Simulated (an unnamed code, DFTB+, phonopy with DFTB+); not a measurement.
# MgTl (Pm-3m): cheap methods against DFT phonons

Aim: how near do cheap force models come to DFT for the phonons of MgTl (Pm-3m)?

Calculated with the unnamed code; DFT PBEsol, scalar-relativistic, plane waves, PAW (first level).

The database entry behind the starting cell differs from later determinations by our own check (0.1 to 0.3 % short, probably kX units), so it need not match the best structure at ambient conditions.

## (1) Set-up

It takes space group Pm-3m (No. 221, cubic). The conventional cell has a = 3.628 Å, b = 3.628 Å, c = 3.628 Å, α = 90.00°, β = 90.00°, γ = 90.00°. Nearest to Mg lie 8 Tl at 3.14 Å. Nearest to Tl lie 8 Mg at 3.14 Å. Farther neighbours are not listed.

## (2) A probe with smearing

A cheap run with smearing and empty bands tells whether the crystal has a gap, which sets the smearing width and the k meshes later on.

input.yaml

```yaml
crystal:
  lattice:
    - [3.628, 0.0, 0.0]
    - [0.0, 3.628, 0.0]
    - [0.0, 0.0, 3.628]
  atoms:
    - { symbol: Mg, position: [0.0, 0.0, 0.0] }
    - { symbol: Tl, position: [0.5, 0.5, 0.5] }
kpoints:
  mp_grid: { grid: [6, 6, 6] }
hamiltonian:
  xc: pbesol
scf:
  occupations: { method: gaussian, width: 0.1 }
output:
  forces: true
  stress: true
  eigenvalues: true
```

Command:

```bash
$ dft run input.yaml --threads 2 --pin off --max-ram 5120MiB --backend cpu --events-out ev --progress --plain --runs-dir out
```

Numbers of over 12 decimals in the logs are rounded to 6 here.

Output:

```text
Engine: dft, x86_64-unknown-linux-gnu
Pseudopotentials: kind: paw
Pseudopotential: Mg, paw, valence charge 10, recommended cutoff 420 eV (normal), Mg.paw
Pseudopotential: Tl, paw, valence charge 13, recommended cutoff 420 eV (normal), Tl.paw
Functional definition: PBEsol
  exchange = pbesol_x
  correlation = pbesol_c
Crystal: 2 atoms, lattice volume = 47.753 Å³
Basis set: ecut = 420 eV, 925 PW (Γ), exchange–correlation on 50×50×50 points (8 copies of the dense FFT grid, shifted against one another)
Bands: 16, of which v1, the nominal top of the filled ones, is band 12 counted from 1 (11 counted from 0)
Symmetry: 48 space group operations
Space group: Pm-3m (ITA 221), of the structure as read, at distance tolerance 3.6e-5 Å
k-points: 20 of 216
Non-local potential: Mg, projectors of the file, l = 0: 3, l = 1: 2, l = 2: 1
Non-local potential: Tl, projectors of the file, l = 0: 2, l = 1: 2, l = 2: 2, l = 3: 1
[...]
E_ewald      = -1928.426032
  E_core_change = 0.097127  (= ΣΔE_core)
  E_smearing   = -0.001975  (= −TS)
  E_closure    = -0.000000  (closes the sum)
  Σ components = -13207.909139   (vs F -13207.909139, Δ=0.00e0)
--- Forces (eV/Å), atoms counted from 1 ---
  atom   1  Mg     0.00000000    -0.00000000    -0.00000000
  atom   2  Tl     0.00000000    -0.00000000     0.00000000
  max |Σ_I F_I| component: 3.47e-29 eV/Å
--- Stress (GPa, compression-positive) ---
        0.134410       0.000000       0.000000
        0.000000       0.134410       0.000000
        0.000000       0.000000       0.134410
  P = ⅓ Tr σ = 0.1344 GPa (1.344 kbar)
--- Band table (eV; the first three rows and the last of 20) ---
  k-point 0: bands = [... 8 lower, -2.1562, -0.3773, 11.6877, 11.6877, 11.6877, 12.7430, 14.5338, 14.5338]
  k-point 1: bands = [... 8 lower, -2.1526, -0.0497, 8.9096, 12.0538, 12.0538, 13.6045, 14.6762, 17.1907]
  k-point 2: bands = [... 8 lower, -2.1455, 0.9151, 5.9740, 13.0450, 13.0450, 14.4140, 15.0440, 17.7863]
  k-point 19: bands = [... 8 lower, -1.9523, 5.6098, 8.9585, 8.9585, 8.9585, 11.3416, 11.3416, 11.3416]
[key lines of the parts left out:]
SCF converged after 6 iterations
Free energy (F): -13207.909139 eV
Fermi energy:    9.233594 eV
```

The job ended after 1.7 s (2 threads of Intel Xeon Platinum 8488C (Sapphire Rapids), shared host; peak memory 0.34 GiB).

Numbers from this step:

```yaml
pressure: 0.1344 GPa
volume_per_atom: 23.88 Å³
gap_on_the_k_mesh: 0 eV
```

No gap opens on this mesh, so smearing is kept; the start stands at 0.13 GPa.

## (3) Relaxing the cell and atoms

Harmonic phonons need atoms free of forces, and the cell at zero pressure is wanted, so the reference level first brings cell and atoms to rest.

input.yaml, the sections that differ from step 2:

```yaml
kpoints:
  mp_grid: { grid: [10, 10, 10] }
relax:
  adjacent_minimum: "off"
  f_tol: 0.005
  max_steps: 80
  cell: { stress_tol: 0.05 }
# crystal, hamiltonian, scf, output: as in step 2
```

Output:

```text
[...]
Crystal: 2 atoms, lattice volume = 47.753 Å³
Basis set: ecut = 420 eV, 925 PW (Γ), exchange–correlation on 50×50×50 points (8 copies of the dense FFT grid, shifted against one another)
Bands: 16, of which v1, the nominal top of the filled ones, is band 12 counted from 1 (11 counted from 0)
Symmetry: 48 space group operations
[...]
k-points: 56 of 1000
[...]
SCF iter   1: F=—  HF=-13207.908898 eV  |F-HF|=—  |Δ(HF+E_count)|=         —  Δρ=3.35e-3  dr2=8.10e-3  ethr=1.77e-3  ⟨swp⟩=5.3  Hψ=4440  notcnv=0
[...]
SCF iter   6: F=-13207.904282 eV  HF=-13207.904282 eV  |F-HF|=7.59e-9  |Δ(HF+E_count)|=   1.59e-8  Δρ=4.25e-6  dr2=1.01e-8  ethr=4.35e-10  ⟨swp⟩=6.2  Hψ=3884  notcnv=0
SCF 1 converged in 6 iterations: F = -13207.904282 eV  dr2 = 1.01e-8
[...]
relax step   1: F+E_penalty+E_count = -13207.90428164 eV  Δ(F+E_penalty+E_count) = +0.000e0 eV  max|allowed force component| = 8.152e-29 eV/Å  Δτ_max = 0.0000 Å  P = -0.291 GPa  Ω = 47.753 Å³  (6 SCF iters, dr2 threshold 1.00e-7 eV, accepted)
[...]
relax step   2: F+E_penalty+E_count = -13207.90465924 eV  Δ(F+E_penalty+E_count) = -3.776e-4 eV  max|allowed force component| = 5.325e-30 eV/Å  Δτ_max = 0.0000 Å  P = -0.036 GPa  Ω = 47.439 Å³  energy of the carried Pulay correction = +5.549e-5 eV  (4 SCF iters, dr2 threshold 2.00e-7 eV, accepted)
[...]
relax step   3: F+E_penalty+E_count = -13207.90460497 eV  Δ(F+E_penalty+E_count) = +5.427e-5 eV  max|allowed force component| = 6.903e-30 eV/Å  Δτ_max = 0.0000 Å  P = -0.036 GPa  Ω = 47.439 Å³  stress off target by 3.60e-2 GPa  SCF on the basis re-selected at this cell (its energy is not comparable with the rows above)  (5 SCF iters)
basis re-selected at this cell: Δ(F+E_penalty+E_count) = +5.427e-5 eV, ΔP = +0.000 GPa vs the last step (what re-selecting the basis moved, of the pressure what is left beyond the Pulay correction that the steps carried, after the strain that the cell walked since its last selection, with what the two solves' SCF thresholds leave and, on support functions, any second-order correction that the steps lacked; it is no m [...]
SCF converged after 5 iterations
Free energy (F): -13207.904605 eV
[...]
Internal energy: -13207.900111 eV  (E = F + TS)
E sigma→0 (E₀):  -13207.902358 eV
Entropy (-TS):   -0.004494 eV (-2.247 meV/atom)
Fermi energy:    9.325740 eV
[...]
--- Stress (GPa, compression-positive) ---
       -0.035985      -0.000000      -0.000000
       -0.000000      -0.035985      -0.000000
       -0.000000      -0.000000      -0.035985
  P = ⅓ Tr σ = -0.0360 GPa (-0.360 kbar)
--- Band table (eV; the first three rows and the last of 56) ---
  k-point 0: bands = [... 8 lower, -2.0758, -0.3331, 11.7789, 11.7789, 11.7789, 12.8798, 14.6282, 14.6282]
  k-point 1: bands = [... 8 lower, -2.0744, -0.2149, 10.2977, 11.9133, 11.9133, 13.4648, 14.6797, 15.7913]
  k-point 2: bands = [... 8 lower, -2.0707, 0.1427, 8.3585, 12.3042, 12.3042, 13.8627, 14.8284, 18.1314]
  k-point 55: bands = [... 8 lower, -1.8676, 5.7166, 9.0337, 9.0337, 9.0337, 11.4309, 11.4309, 11.4309]
--- Relaxed structure (2 steps of the walk, 2 accepted, 1 SCFs on fresh bases) ---
  F+E_penalty+E_count = -13207.90460497 eV   max|allowed force component| = 6.903e-30 eV/Å   (the final SCF, on the basis selected at the relaxed cell)
  cell:  # Å, volume = 47.4392 Å³
    - [3.620032, 0, 0]
    - [0, 3.620032, 0.0]
    - [0, 0.0, 3.620032]
  atoms:
    - { symbol: Mg, position: [0, 0, 0] }
    - { symbol: Tl, position: [0.5, 0.5, 0.5] }
```

The job ended after 3 s (2 threads; peak memory 0.4 GiB; 5.6 s of CPU time).

Step by step:

```
step  energy less that of the first step (eV)  largest force component (eV/Å)  pressure (GPa)  volume (Å³)
   1                                   0.0000                          0.0000           -0.29        47.75
   2                                  -0.0004                          0.0000           -0.04        47.44
  3*                                  -0.0003                          0.0000           -0.04        47.44
```

Relaxation steps marked * repeat the geometry before them on a plane-wave basis chosen anew for their cell, so energy and pressure can jump there.

Forces are held to the 48 operations that the run works with; a distortion that breaks them can't arise in this run.

```
conventional cell, symmetrised  before  after  change
                         a (Å)   3.628  3.620  -0.2 %
                         b (Å)   3.628  3.620  -0.2 %
                         c (Å)   3.628  3.620  -0.2 %
              volume (Å³/atom)   23.88  23.72  -0.7 %
```

The relaxed structure:

```xyz
2
Lattice="3.6200 0.0000 0.0000 0.0000 3.6200 0.0000 0.0000 0.0000 3.6200" Properties=species:S:1:pos:R:3 pbc="T T T"
Mg    0.0000    0.0000    0.0000
Tl    1.8100    1.8100    1.8100
```

Numbers from this step:

| Property | Result |
| --- | --- |
| pressure | -0.03598 GPa |
| volume per atom | 23.72 Å³ |

## (4) Tight relaxation

Linear response wants forces and stress near zero, so the relaxation is tightened. Mesh or smearing change with it, which can move the cell a little.

input.yaml

```yaml
crystal:
  lattice:
    - [3.6200323547, 0.0, 0.0]
    - [0.0, 3.6200323547, 0.0]
    - [0.0, 0.0, 3.6200323547]
  atoms:
    - { symbol: Mg, position: [0.0, 0.0, 0.0] }
    - { symbol: Tl, position: [0.5, 0.5, 0.5] }
kpoints:
  mp_grid: { grid: [12, 12, 12] }
hamiltonian:
  xc: pbesol
scf:
  occupations: { method: methfessel_paxton, width: 0.15 }
output:
  forces: true
  stress: true
  eigenvalues: true
relax:
  adjacent_minimum: "off"
  f_tol: 0.001
  max_steps: 60
  cell: { stress_tol: 0.01 }
```

Output:

```text
[...]
Crystal: 2 atoms, lattice volume = 47.439 Å³
Basis set: ecut = 420 eV, 925 PW (Γ), exchange–correlation on 50×50×50 points (8 copies of the dense FFT grid, shifted against one another)
Bands: 16, of which v1, the nominal top of the filled ones, is band 12 counted from 1 (11 counted from 0)
Symmetry: 48 space group operations
[...]
k-points: 84 of 1728
[...]
SCF iter   1: F=—  HF=-13207.902029 eV  |F-HF|=—  |Δ(HF+E_count)|=         —  Δρ=3.33e-3  dr2=7.55e-3  ethr=1.77e-3  ⟨swp⟩=5.2  Hψ=6536  notcnv=0
[...]
SCF iter   5: F=-13207.897609 eV  HF=-13207.897609 eV  |F-HF|=5.10e-8  |Δ(HF+E_count)|=   3.28e-7  S|Δr|=    0.00e0  Δρ=1.03e-5  dr2=7.82e-8  ethr=4.35e-10  ⟨swp⟩=7.2  Hψ=6108  notcnv=0
SCF 1 converged in 5 iterations: F = -13207.897609 eV  dr2 = 7.82e-8
[...]
relax step   1: F+E_penalty+E_count = -13207.89760859 eV  Δ(F+E_penalty+E_count) = +0.000e0 eV  max|allowed force component| = 1.694e-29 eV/Å  Δτ_max = 0.0000 Å  P = +0.090 GPa  Ω = 47.439 Å³  (5 SCF iters, dr2 threshold 1.00e-7 eV, accepted)
[...]
relax step   2: F+E_penalty+E_count = -13207.89762149 eV  Δ(F+E_penalty+E_count) = -1.290e-5 eV  max|allowed force component| = 8.546e-30 eV/Å  Δτ_max = 0.0000 Å  P = +0.010 GPa  Ω = 47.536 Å³  energy of the carried Pulay correction = -1.713e-5 eV  (4 SCF iters, dr2 threshold 2.01e-8 eV, accepted)
[...]
relax step   3: F+E_penalty+E_count = -13207.89763612 eV  Δ(F+E_penalty+E_count) = -1.463e-5 eV  max|allowed force component| = 8.587e-30 eV/Å  Δτ_max = 0.0000 Å  P = +0.010 GPa  Ω = 47.536 Å³  stress off target by 9.73e-3 GPa  SCF on the basis re-selected at this cell (its energy is not comparable with the rows above)  (6 SCF iters)
basis re-selected at this cell: Δ(F+E_penalty+E_count) = -1.463e-5 eV, ΔP = -0.000 GPa vs the last step (what re-selecting the basis moved, of the pressure what is left beyond the Pulay correction that the steps carried, after the strain that the cell walked since its last selection, with what the two solves' SCF thresholds leave and, on support functions, any second-order correction that the steps lacked; it is no m [...]
SCF converged after 6 iterations
Stability not checked: this state was not tested for a lower state beside it, because cold or Methfessel-Paxton smearing, or corrected tetrahedra, fill the levels in a way that the test cannot read (fill_not_monotonic; see scf.lower_state_search)
Free energy (F): -13207.897636 eV
[...]
Internal energy: -13207.899026 eV  (E = F + TS)
E sigma→0 (E₀):  -13207.897984 eV
Entropy (-TS):   0.001390 eV (0.695 meV/atom)
Fermi energy:    9.303213 eV
[...]
--- Stress (GPa, compression-positive) ---
        0.009727      -0.000000       0.000000
       -0.000000       0.009727       0.000000
        0.000000       0.000000       0.009727
  P = ⅓ Tr σ = 0.0097 GPa (0.097 kbar)
--- Band table (eV; the first three rows and the last of 84) ---
  k-point 0: bands = [... 8 lower, -2.1008, -0.3467, 11.7507, 11.7507, 11.7507, 12.8376, 14.5992, 14.5992]
  k-point 1: bands = [... 8 lower, -2.0999, -0.2648, 10.5913, 11.8441, 11.8441, 13.3447, 14.6351, 15.4369]
  k-point 2: bands = [... 8 lower, -2.0972, -0.0175, 8.9689, 12.1184, 12.1184, 13.6910, 14.7404, 17.2686]
  k-point 83: bands = [... 8 lower, -1.8939, 5.6837, 9.0106, 9.0106, 9.0106, 11.4034, 11.4034, 11.4034]
--- Relaxed structure (2 steps of the walk, 2 accepted, 1 SCFs on fresh bases) ---
[...]
cell:  # Å, volume = 47.5355 Å³
    - [3.622481, 0, 0]
    - [0, 3.622481, 0]
    - [0, 0, 3.622481]
  atoms:
    - { symbol: Mg, position: [0, 0, 0] }
    - { symbol: Tl, position: [0.5, 0.5, 0.5] }
```

Run time: 4.3 s. Hardware: 2 threads; peak memory 0.43 GiB.

Little changed from the start: no atom moved by 0.005 Å and no cell edge by 0.1 %.

Worked out from the results:

* pressure: 0.009727 GPa
* volume per atom: 23.77 Å³

The pressure is down to 0.010 GPa, small enough for phonons.

## (5) Reference phonons by linear response

Linear response needs no supercell and no finite shift, so it serves as the reference.

input.yaml

```yaml
crystal:
  lattice:
    - [3.6224806186, 0.0, 0.0]
    - [0.0, 3.6224806186, 0.0]
    - [0.0, 0.0, 3.6224806186]
  atoms:
    - { symbol: Mg, position: [0.0, 0.0, 0.0] }
    - { symbol: Tl, position: [0.5, 0.5, 0.5] }
kpoints:
  mp_grid: { grid: [12, 12, 12] }
hamiltonian:
  xc: pbesol
scf:
  occupations: { method: methfessel_paxton, width: 0.15 }
output:
  eigenvalues: true
phonons:
  method: dfpt
  qmesh: [3, 3, 3]
  temperatures: { t_max: 1000, t_step: 50 }
  qpath:
    path:
      - [[0.0, 0.0, 0.0], [0.0, 0.5, 0.0], [0.5, 0.5, 0.0], [0.0, 0.0, 0.0], [0.5, 0.5, 0.5], [0.0, 0.5, 0.0]]
      - [[0.5, 0.5, 0.5], [0.5, 0.5, 0.0]]
    npoints: 12
```

Output:

```text
[...]
Crystal: 2 atoms, lattice volume = 47.536 Å³
Basis set: ecut = 420 eV, 925 PW (Γ), exchange–correlation on 50×50×50 points (8 copies of the dense FFT grid, shifted against one another)
Bands: 16, of which v1, the nominal top of the filled ones, is band 12 counted from 1 (11 counted from 0)
Symmetry: 48 space group operations
k-points: 84 of 1728
[...]
SCF iter   1: F=—  HF=-13207.902033 eV  |F-HF|=—  |Δ(HF+E_count)|=         —  Δρ=3.33e-3  dr2=7.53e-3  ethr=1.77e-3  ⟨swp⟩=5.2  Hψ=6540  notcnv=0
[...]
SCF iter   7: F=-13207.897636 eV  HF=-13207.897636 eV  |F-HF|=3.64e-12  |Δ(HF+E_count)|=  7.64e-11  S|Δr|=    0.00e0  Δρ=1.78e-7  dr2=7.68e-12  ethr=1.00e-12  ⟨swp⟩=6.3  Hψ=6851  notcnv=0
SCF 1 converged in 7 iterations: F = -13207.897636 eV  dr2 = 7.68e-12
[...]
phonons: the bands overlap, so this run is a metal and interpolates without the dipole-dipole term. If the crystal is really an insulator or semiconductor, its LO-TO splitting is missing
NSCF: frozen V_eff on 84 k-points
WARN: eigensolver did not converge in 4 slots of this pass, the one above among them; of largest residual over every band (k=53): 1 band(s) unlocked (lowest unlocked band 15, counted from 0; max residual 1.87e-4 eV among the unlocked bands, 1.87e-4 eV over every band); of lowest unlocked band (k=3): band 15
[...]
DFPT response loops at q = (0, 0, 0) (fractional): preconditioner auto → Kerker (q_TF=auto, 2.417 Å⁻¹) (partly filled bands, converged f_vac=0.000); β = 1.00, the filter's whole step (`scf.mixing.beta` (0.50) is not read by the response loops under this deck's `scf.mixing.preconditioner`; to damp them name `kerker` or `kerker_dos`, under which they read `scf.mixing.beta`, and type it under 1.00, their step now; both keys bind the ground state too); Broyden in place of MSR1
[...]
SCF converged after 7 iterations
[...]
Free energy (F): -13207.897636 eV
[...]
Internal energy: -13207.899026 eV  (E = F + TS)
E sigma→0 (E₀):  -13207.897984 eV
Entropy (-TS):   0.001390 eV (0.695 meV/atom)
Fermi energy:    9.303214 eV
[...]
--- Band table (eV; the first three rows and the last of 84) ---
  k-point 0: bands = [... 8 lower, -2.1008, -0.3467, 11.7507, 11.7507, 11.7507, 12.8376, 14.5992, 14.5992]
  k-point 1: bands = [... 8 lower, -2.0999, -0.2648, 10.5913, 11.8441, 11.8441, 13.3447, 14.6351, 15.4369]
  k-point 2: bands = [... 8 lower, -2.0972, -0.0175, 8.9689, 12.1184, 12.1184, 13.6910, 14.7404, 17.2686]
  k-point 83: bands = [... 8 lower, -1.8939, 5.6837, 9.0106, 9.0106, 9.0106, 11.4034, 11.4034, 11.4034]
--- Phonons (Γ-DFPT): 2 representative perturbations + reference (Σ response iterations 6) ---
  ASR residual: 3.175e-5 → 0.000e0 eV/Å²; symmetrization residual: 3.628e-6 eV/Å²
  ASR residual per site (eV/Å²): 2.40e-5 3.17e-5
  Γ frequencies (cm⁻¹): 0.00 0.00 0.00 148.94 148.94 148.94
--- Phonons (arbitrary-q DFPT): 4 irreducible q on the 3×3×3 mesh ---
  q = [0.0000, 0.0000, 0.0000] (star 1, of the zone-centre solve; hermiticity 4.09e-6, symmetrization 5.34e-12): -0.00 -0.00 0.00 148.94 148.94 148.94
  q = [0.0000, 0.0000, 0.3333] (star 6, 4 solved perturbations in 1848 linear systems a pass and spin channel, the states on 588 of 1728 k-point pairs; hermiticity 3.38e-6, symmetrization 3.14e-11): 37.10 37.10 64.96 134.82 134.82 161.37
[...]
q = [0.3333, 0.3333, 0.3333] (star 8, 2 solved perturbations on 936 of 1728 k-point pairs; hermiticity 1.90e-6, symmetrization 3.76e-12): 50.35 55.80 55.80 153.41 153.41 166.86
  sum rule: each row above includes the acoustic sum rule's correction from the zone centre's row sums; it moved no ω² by more than (0.52 cm⁻¹)²
  mesh force constants: q→R imaginary residual 1.86e-16; ASR residual 3.175e-5 → 0.000e0 eV/Å²; symmetrization residual 1.998e-15 eV/Å²
  interpolated dispersion: 74 rows × 6 modes
  density of states and harmonic sums: on the 18×18×18 q-mesh, interpolated from the force constants of a 3×3×3 supercell (no non-analytic term)
  largest difference from the sums on the solved wave vectors: F 3.80e-2 eV, S 4.74e-5 and C_V 9.35e-6 eV/K
  zero-point energy: 0.036934 eV/cell   skipped modes (ω ≤ 0): 4, of them read as no rigid motion or as one in doubt: 1 (2.058e-3 modes/cell left out, lowest -1.53 cm⁻¹)   left out of the sums: 4.29e-4 of the cell's modes: C_V's classical limit lies that fraction below 3 k_B per atom; for a crystal, a wire or a layer, F and S can be off by more, and a phonons.interpolated_qmesh denser along its periods is the remedy for the sampling
```

Elapsed: 2.6 min, on 2 threads; peak memory 1.8 GiB.

Numbers from this step:

| Property | Result |
| --- | --- |
| sum-rule residual before enforcement | 3.17e-5 eV/Å² |
| lowest frequency on the path | -1.310 cm⁻¹ |
| share of modes beyond 3i cm⁻¹ on the dense interpolated mesh | 0 |
| mean frequency | 99.4 cm⁻¹ |
| Debye temperature (second moment) | 211 K |
| logarithmic mean frequency | 81.3 cm⁻¹ |
| highest optical zone-centre mode (no LO-TO term) | 148.9 cm⁻¹ |
| lowest optical zone-centre mode | 148.9 cm⁻¹ |
| lowest mode on the q mesh (acoustic ones at the zone centre apart) | 25.43 cm⁻¹ |
| zero-point energy per atom | 18.47 meV |
| heat capacity at 300 K | 24.33 J/(mol atoms K) |
| vibrational entropy at 300 K | 48.73 J/(mol atoms K) |

Frequencies (cm⁻¹) at each irreducible wavevector; negative means imaginary. Frequencies by wavevector:

```
       q (fractions)  star  mode 1  mode 2  mode 3  mode 4  mode 5  mode 6
               0 0 0     1       0       0       0   148.9   148.9   148.9
          0 0 0.3333     6    37.1    37.1   64.96   134.8   134.8   161.4
     0 0.3333 0.3333    12   25.43   48.87   55.49   136.1   157.9   168.1
0.3333 0.3333 0.3333     8   50.35    55.8    55.8   153.4   153.4   166.9
```

No LO-TO term; unit eigenvectors of the mass-weighted matrix. The modes at Γ (shares of kinetic energy by element, %):

```
mode  frequency (cm⁻¹)  symmetry  Mg %  Tl %
   1               0.0       T1u    11    89
   2               0.0       T1u    11    89
   3               0.0       T1u    11    89
   4             148.9       T1u    89    11
   5             148.9       T1u    89    11
   6             148.9       T1u    89    11
```

Displacements in mode 4 (148.9 cm⁻¹), the largest set to 1:
```
Mg1  0.00 -0.13  1.00
Tl2  0.00  0.02 -0.12
```

The lowest mode on the 3×3×3 mesh, acoustic ones at Γ apart, lies at 25 cm⁻¹.

(Part 1 of 3 ends here.)

[Host names and launcher messages were left out of these logs when they were recorded.]

[Logs are printed without paths, hosts, clocks, repeated set-up lines and the standing remarks that a program may print on its own settings, such as how far it seeks lower states.]

[Hosts, paths, dates, database ids (printed as entryN), source tags and the programs' standing remarks are cut or masked in the printed files.]
